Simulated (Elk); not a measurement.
## TiS2: optical spectrum from first principles

Aim: the dielectric function of TiS2, and the optical constants that follow from it. The cell comes from an older database entry, whose edges can differ from later determinations, mostly by under a per cent.

Main program and level: Elk 11.2.3 (patched build); DFT, LDA, all-electron APW+lo, Dirac cores, scalar-relativistic bands, independent-particle optical response without local fields.

The database entry behind the starting cell is an old determination (1949), so it need not match the best structure at ambient conditions.

**1. Set-up**

Symmetry: P-3m1, No. 164, trigonal system. Conventional cell: a = 3.412 Å, b = 3.412 Å, c = 5.695 Å, α = 90.00°, β = 90.00°, γ = 120.00°. Nearest to Ti lie 6 S at 2.43 Å. Nearest to S lie 3 Ti at 2.43 Å. Farther neighbours and most contacts between anions are not listed.

Coordinates:

```cif
data_structure
_symmetry_space_group_name_H-M 'P 1'
_symmetry_Int_Tables_number 1
_cell_length_a 3.4120
_cell_length_b 3.4120
_cell_length_c 5.6950
_cell_angle_alpha 90.000
_cell_angle_beta 90.000
_cell_angle_gamma 120.000
_cell_volume 57.42
loop_
_atom_site_label
_atom_site_type_symbol
_atom_site_fract_x
_atom_site_fract_y
_atom_site_fract_z
_atom_site_occupancy
Ti1 Ti 0.00000 0.00000 0.00000 1
S2 S 0.66667 0.33333 0.75000 1
S3 S 0.33333 0.66667 0.25000 1
```

**2. Ground state**

The self-consistent density comes first; it also tells whether there is a gap, which decides the occupations and the need for a Drude term.

This step: DFT, LDA, all-electron APW+lo, Dirac cores, scalar-relativistic bands, ground state (Elk 11.2.3 (patched build)).

Input file elk.in:

```
tasks
  0
  120

xctype
  3

nempty
  10

lorbcnd
  .true.

rgkmax
  7.0

swidth
  0.0018375

maxscl
  100

epsengy
  1e-05

sppath
  './'

avec
  6.4477455372 0.0000000000 0.0000000000
  -3.2238727686 5.5839114323 0.0000000000
  0.0000000000 0.0000000000 10.7619902797

atoms
  2
  'Ti.in'
  1
  0.0000000000 0.0000000000 0.0000000000   0.000 0.000 0.000
  'S.in'
  2
  0.6666666667 0.3333333333 0.7500000000   0.000 0.000 0.000
  0.3333333333 0.6666666667 0.2500000000   0.000 0.000 0.000

ngridk
  7 7 4

vkloff
  0.2500 0.5000 0.6250
```

On the command line:

```bash
> OMP_NUM_THREADS=2 elk
```

Numbers of over 12 decimals in the logs are rounded to 6 here.

Log:

```text
┌─────────────────────────┐
│ Elk code version 11.2.3 │
└─────────────────────────┘

All units are atomic (Hartree, Bohr, etc.)

┌─────────────────────────────────────────────────┐
│ Ground-state run starting from atomic densities │
└─────────────────────────────────────────────────┘

Lattice vectors :
   6.447745537       0.000000000       0.000000000
  -3.223872769       5.583911432       0.000000000
   0.000000000       0.000000000       10.76199028

Reciprocal lattice vectors :
  0.9744778653      0.5626150579      -0.000000000
   0.000000000       1.125230116       0.000000000
   0.000000000      -0.000000000      0.5838311636

Unit cell volume      :    387.4708239
Brillouin zone volume :   0.6401777841

Muffin-tin inner radius fraction :   0.1000000000E-01

Nuclei treated as point charges

Species : 1 (Ti)
 parameters loaded from : Ti.in
 name : titanium
 nuclear charge    :   -22.00000000
 electronic charge :    22.00000000
 atomic mass :    87256.20317
 muffin-tin radius :    2.370314013
 number of radial points in muffin-tin :    497
 inner part over the whole radius :   0.9713655827E-02
 number on inner part of muffin-tin    :    349
 approximate nuclear radius :   0.6805665174E-04
 number of mesh points to nuclear radius :    163
 atomic positions (lattice), magnetic fields (Cartesian) :
  1 :   0.00000000  0.00000000  0.00000000    0.00000000  0.00000000  0.00000000

Species : 2 (S)
 parameters loaded from : S.in
 name : sulphur
 nuclear charge    :   -16.00000000
 electronic charge :    16.00000000
 atomic mass :    58450.91931
 muffin-tin radius :    2.172787845
 number of radial points in muffin-tin :    397
 inner part over the whole radius :   0.9738016576E-02
 number on inner part of muffin-tin    :    277
 approximate nuclear radius :   0.6195814986E-04
 number of mesh points to nuclear radius :    126
 atomic positions (lattice), magnetic fields (Cartesian) :
  1 :  -0.33333333  0.33333333 -0.25000000    0.00000000  0.00000000  0.00000000
  2 :   0.33333333 -0.33333333  0.25000000    0.00000000  0.00000000  0.00000000

Total number of atoms per unit cell :    3
Total muffin-tin volume :    141.7186620
 ratio of muffin-tin to unit cell volume :   0.3657531181

Spin treatment :
 spin-unpolarised

Number of Bravais lattice symmetries :   24
Number of crystal symmetries         :   12
Crystal has inversion symmetry
Real symmetric eigensolver will be used

k-point grid :      7     7     4
k-point offset :   0.2500000000      0.5000000000      0.6250000000
k-point set is reduced with full crystal symmetry group
Total number of k-points :      196

Muffin-tin radius times maximum |G+k| :    7.000000000
 using average radius
Maximum |G+k| for APW functions       :    3.126912580
Maximum (1/2)|G+k|²                   :    4.888791142
Maximum |G| for potential and density :    12.00000000
Constant for pseudocharge density :    7
 order of it for each species :   14  14
 order of it for pair densities of each species (exact exchange by exxq0 0: 14) :   11   9
Radial integration step length :    1

G-vector grid sizes :     25    25    42
Number of G-vectors :    11333

Maximum angular momentum used for
 APW functions            :    8
 outer part of muffin-tin :    6
 inner part of muffin-tin :    2

Total nuclear charge    :   -54.00000000
Total core charge       :    30.00000000
Total valence charge    :    24.00000000
Total excess charge     :    0.000000000
Total electronic charge :    54.00000000

Effective Wigner radius, rₛ :    1.196517015

Number of empty states         :     30
Total number of valence states :     43
Total number of core states    :     30

Conduction state local-orbitals added automatically
Third-order local-orbitals added for an l without core states : F
Total number of local-orbitals :    170

Exchange-correlation functional :      3     0     0
 Perdew-Wang/Ceperley-Alder, Phys. Rev. B 45, 13244 (1992)
 gradient requirement :    0
 local density approximation (LDA)

Smearing type :    3
 Fermi-Dirac
Smearing width :   0.1837500000E-02
Effective electronic temperature (K) :    580.2366081

Mixing type :    3
 Broyden mixing, J. Phys. A: Math. Gen. 17, L317 (1984)

Kohn-Sham potential initialised from atomic data

┌──────────────────────────────┐
│ Self-consistent loop started │
└──────────────────────────────┘

┌─────────────────┐
│ Loop number : 1 │
└─────────────────┘

Energies :
 Fermi                       :     0.78898745929055E-01
 sum of occupied eigenvalues :     -949.54303180056
 electron kinetic            :      1656.7292250683
 core electron kinetic       :      1561.8773454726
 Coulomb                     :     -3216.2874444736
 Coulomb potential           :     -2486.2856229004
 nuclear-nuclear             :     -252.05079766714
 electron-nuclear            :     -3448.6705346514
 Hartree                     :      484.43388784495
 Madelung                    :     -1973.1446330234
 xc potential                :     -119.98663396853
 exchange                    :     -84.748617891653
 correlation                 :     -4.294811
 electron entropic           :    -0.17232069957644E-06
 total energy                :     -1648.6016479978

Density of states at Fermi energy :   0.4592263982E-02
 (states/Hartree/unit cell)

Estimated indirect band gap :   0.3375414662E-01
 from k-point 190 to k-point 74
Estimated direct band gap   :   0.5725231843E-01
 at k-point 183

Charges :
 core                        :    30.00000000
 valence                     :    24.00000000
 interstitial                :    4.783589838
 muffin-tins (core leakage)
  species : 1 (Ti)
   atom 1                    :    19.88226682     ( -0.3524987326E-05)
  species : 2 (S)
   atom 1                    :    14.66707167     (  0.7882387731E-04)
   atom 2                    :    14.66707167     (  0.7882387731E-04)
 total in muffin-tins        :    49.21641016
 total calculated charge     :    53.99888316
 total charge                :    54.00000000
 error                       :   0.1116839494E-02

┌─────────────────┐
│ Loop number : 2 │
└─────────────────┘

Energies :
 Fermi                       :     0.79582912977367E-01
 sum of occupied eigenvalues :     -949.51881171919
 electron kinetic            :      1656.4837025784
 core electron kinetic       :      1561.7090489294
 Coulomb                     :     -3216.3248892489
 Coulomb potential           :     -2486.2105954427
 nuclear-nuclear             :     -252.05079766714
 electron-nuclear            :     -3448.8219263262
 Hartree                     :      484.54783474444
 Madelung                    :     -1973.2195915276
 xc potential                :     -119.79191885484
 exchange                    :     -84.751902492745
 correlation                 :     -4.294912
 electron entropic           :    -0.23193995069108E-06
 total energy                :     -1648.8880018664

Density of states at Fermi energy :   0.6369914555E-02
 (states/Hartree/unit cell)

Estimated indirect band gap :   0.3256697947E-01
 from k-point 190 to k-point 74
Estimated direct band gap   :   0.5586849823E-01
 at k-point 183

Charges :
 core                        :    30.00000000
 valence                     :    24.00000000
 interstitial                :    4.783996624
 muffin-tins (core leakage)
  species : 1 (Ti)
   atom 1                    :    19.89967156     ( -0.3524989149E-05)
  species : 2 (S)
   atom 1                    :    14.65816591     (  0.7886316103E-04)
   atom 2                    :    14.65816591     (  0.7886316103E-04)
 total in muffin-tins        :    49.21600338
 total calculated charge     :    53.99888536
 total charge                :    54.00000000
 error                       :   0.1114640444E-02

RMS change in Kohn-Sham potential (target) :   0.1720686508     (  0.1000000000E-05)
Absolute change in total energy (target)   :   0.2863538686     (  0.1000000000E-04)

[... 15 loops left out ...]

┌──────────────────┐
│ Loop number : 18 │
└──────────────────┘

Energies :
 Fermi                       :     0.179732
 sum of occupied eigenvalues :     -944.46780563114
 electron kinetic            :      1658.3647313300
 core electron kinetic       :      1561.9057506153
 Coulomb                     :     -3217.3809362522
 Coulomb potential           :     -2484.9529837867
 nuclear-nuclear             :     -252.05079766714
 electron-nuclear            :     -3452.2411309684
 Hartree                     :      486.91099238338
 Madelung                    :     -1974.9044443588
 xc potential                :     -117.87955317439
 exchange                    :     -84.847181248273
 correlation                 :     -4.297449
 electron entropic           :    -0.82732194333730E-04
 total energy                :     -1648.1609184026

Density of states at Fermi energy :    5.985527222
 (states/Hartree/unit cell)

Estimated indirect band gap :   0.6242051385E-02
 from k-point 154 to k-point 74
Estimated direct band gap   :   0.2810982876E-01
 at k-point 183

Charges :
 core                        :    30.00000000
 valence                     :    24.00000000
 interstitial                :    4.817397123
 muffin-tins (core leakage)
  species : 1 (Ti)
   atom 1                    :    20.30987249     ( -0.3525023891E-05)
  species : 2 (S)
   atom 1                    :    14.43636520     (  0.7799291746E-04)
   atom 2                    :    14.43636520     (  0.7799291746E-04)
 total in muffin-tins        :    49.18260288
 total calculated charge     :    53.99899997
 total charge                :    54.00000000
 error                       :   0.1000028521E-02

RMS change in Kohn-Sham potential (target) :   0.5570505519E-08 (  0.1000000000E-05)
Absolute change in total energy (target)   :   0.1895246669E-05 (  0.1000000000E-04)

Convergence targets achieved

┌──────────────────┐
│ Loop number : 19 │
└──────────────────┘

Energies :
 Fermi                       :     0.179732
 sum of occupied eigenvalues :     -944.46780605417
 electron kinetic            :      1658.3647308925
 core electron kinetic       :      1561.9057503472
 Coulomb                     :     -3217.3809361197
 Coulomb potential           :     -2484.9529836895
 nuclear-nuclear             :     -252.05079766714
 electron-nuclear            :     -3452.2411308071
 Hartree                     :      486.91099235457
 Madelung                    :     -1974.9044442749
 xc potential                :     -117.87955325717
 exchange                    :     -84.847181244111
 correlation                 :     -4.297449
 electron entropic           :    -0.82732194275774E-04
 total energy                :     -1648.1609187035

Density of states at Fermi energy :    5.985527236
 (states/Hartree/unit cell)

Estimated indirect band gap :   0.6242051071E-02
 from k-point 154 to k-point 74
Estimated direct band gap   :   0.2810982853E-01
 at k-point 183

Charges :
 core                        :    30.00000000
 valence                     :    24.00000000
 interstitial                :    4.817397120
 muffin-tins (core leakage)
  species : 1 (Ti)
   atom 1                    :    20.30987249     ( -0.3525024633E-05)
  species : 2 (S)
   atom 1                    :    14.43636520     (  0.7799291795E-04)
   atom 2                    :    14.43636520     (  0.7799291795E-04)
 total in muffin-tins        :    49.18260288
 total calculated charge     :    53.99899997
 total charge                :    54.00000000
 error                       :   0.1000028521E-02

┌──────────────────────────────┐
│ Self-consistent loop stopped │
└──────────────────────────────┘

Wrote STATE.OUT
```

Wall time 84 s (2 threads of Arm Neoverse V2, shared host); peak memory 0.12 GiB; 2.8 min of CPU time.

Read-outs, printed or worked out from the files:

```
total energy           : -1648 Ha
Fermi energy           : 4.891 eV
DOS at the Fermi level : 0.2200 states/eV/cell
```

There are states at the Fermi level within the smearing, so the occupations stay smeared and the carriers get a Drude term.

**3. Independent particles**

With the density converged, the vertical transitions are summed over the zone.

This step: DFT, LDA, all-electron APW+lo, Dirac cores, scalar-relativistic bands, independent-particle optical response without local fields (Elk 11.2.3 (patched build)).

elk.in: that of step 2 with these lines changed.

```diff
@@ -1,4 +1,10 @@
 tasks
-  0
-  120
+  121
+
+optcomp
+  1 1
+  3 3
+
+intraband
+  .true.
 
@@ -17,9 +23,7 @@
 swidth
-  0.0018375
+  0.0036749
 
-maxscl
-  100
-
-epsengy
-  1e-05
+wplot
+  400 100 0
+  0.0 0.73499
```

On the command line:

```bash
> OMP_NUM_THREADS=2 elk
```

Log:

```text
┌─────────────────────────────────┐
│ Elk code version 11.2.3 started │
└─────────────────────────────────┘

┌────────────────────┐
│ Current task : 121 │
└────────────────────┘
Info(checkmt): changed muffin-tin radius of species 1 (Ti) from   2.4000 to   2.3703
Info(checkmt): changed muffin-tin radius of species 2 (S) from   2.2000 to   2.1728

Info(dielectric):
 dielectric tensor written to EPSILON_ij.OUT
 optical conductivity written to SIGMA_ij.OUT
 plasma frequency written to PLASMA_ij.OUT
 for components
  i = 1, j = 1
  i = 3, j = 3

┌──────────────────┐
│ Elk code stopped │
└──────────────────┘
```

Run time: 1.2 s. Hardware: 2 threads; peak memory 0.03 GiB.

This step gave:

```
Drude plasma energy, first axis : 1.749 eV
```

The Im ε has structure finer than the step of the table below, so its rows give means over 0.5 eV, whole bins alone (the curve runs from 0.300 to 20.0 eV). Peaks (eV: height): E ∥ x 1.15: 22.6, 1.75: 30.1, 4.30: 11.7, 9.40: 5.31; E ∥ z 1.30: 12.5, 4.10: 12.1, 4.90: 10.5, 9.00: 6.16.

Sum at mesh points, not converged in k. Table of Im ε by photon energy; means over each step:

| photon energy (eV) | E ∥ x | E ∥ z |
| --- | --- | --- |
| 1.0 | 19.5 | 9.32 |
| 1.5 | 22.9 | 10.4 |
| 2.0 | 16.6 | 5.39 |
| 2.5 | 7.62 | 4.73 |
| 3.0 | 8.69 | 4.83 |
| 3.5 | 10.2 | 8.16 |
| 4.0 | 10.6 | 11.3 |
| 4.5 | 10.7 | 9.67 |
| 5.0 | 8.12 | 9.42 |
| 5.5 | 5.58 | 6.50 |
| 6.0 | 4.77 | 5.60 |
| 6.5 | 3.06 | 4.31 |
| 7.0 | 1.92 | 3.54 |
| 7.5 | 1.74 | 3.28 |
| 8.0 | 2.22 | 3.43 |
| 8.5 | 2.67 | 4.81 |
| 9.0 | 4.36 | 5.57 |
| 9.5 | 4.86 | 4.63 |
| 10.0 | 4.24 | 4.30 |
| 10.5 | 4.01 | 3.43 |
| 11.0 | 3.28 | 3.65 |
| 11.5 | 3.31 | 3.59 |
| 12.0 | 2.97 | 3.15 |
| 12.5 | 2.71 | 2.94 |
| 13.0 | 2.30 | 2.18 |
| 13.5 | 2.41 | 2.18 |
| 14.0 | 1.67 | 1.62 |
| 14.5 | 1.39 | 1.13 |
| 15.0 | 1.00 | 0.919 |
| 15.5 | 0.790 | 0.723 |
| 16.0 | 0.623 | 0.559 |
| 16.5 | 0.511 | 0.479 |
| 17.0 | 0.475 | 0.412 |
| 17.5 | 0.416 | 0.447 |
| 18.0 | 0.353 | 0.463 |
| 18.5 | 0.320 | 0.389 |
| 19.0 | 0.267 | 0.334 |
| 19.5 | 0.224 | 0.258 |

[end of part 1 of 2]

[Machine, clock and banner lines and Python warnings are left out of the logs.]

[Logs are printed without paths, hosts, clocks, repeated set-up lines and the standing remarks that a program may print on its own settings, such as how far it seeks lower states.]

[Hosts, paths, dates, database ids (printed as entryN), source tags and the programs' standing remarks are cut or masked in the printed files.]
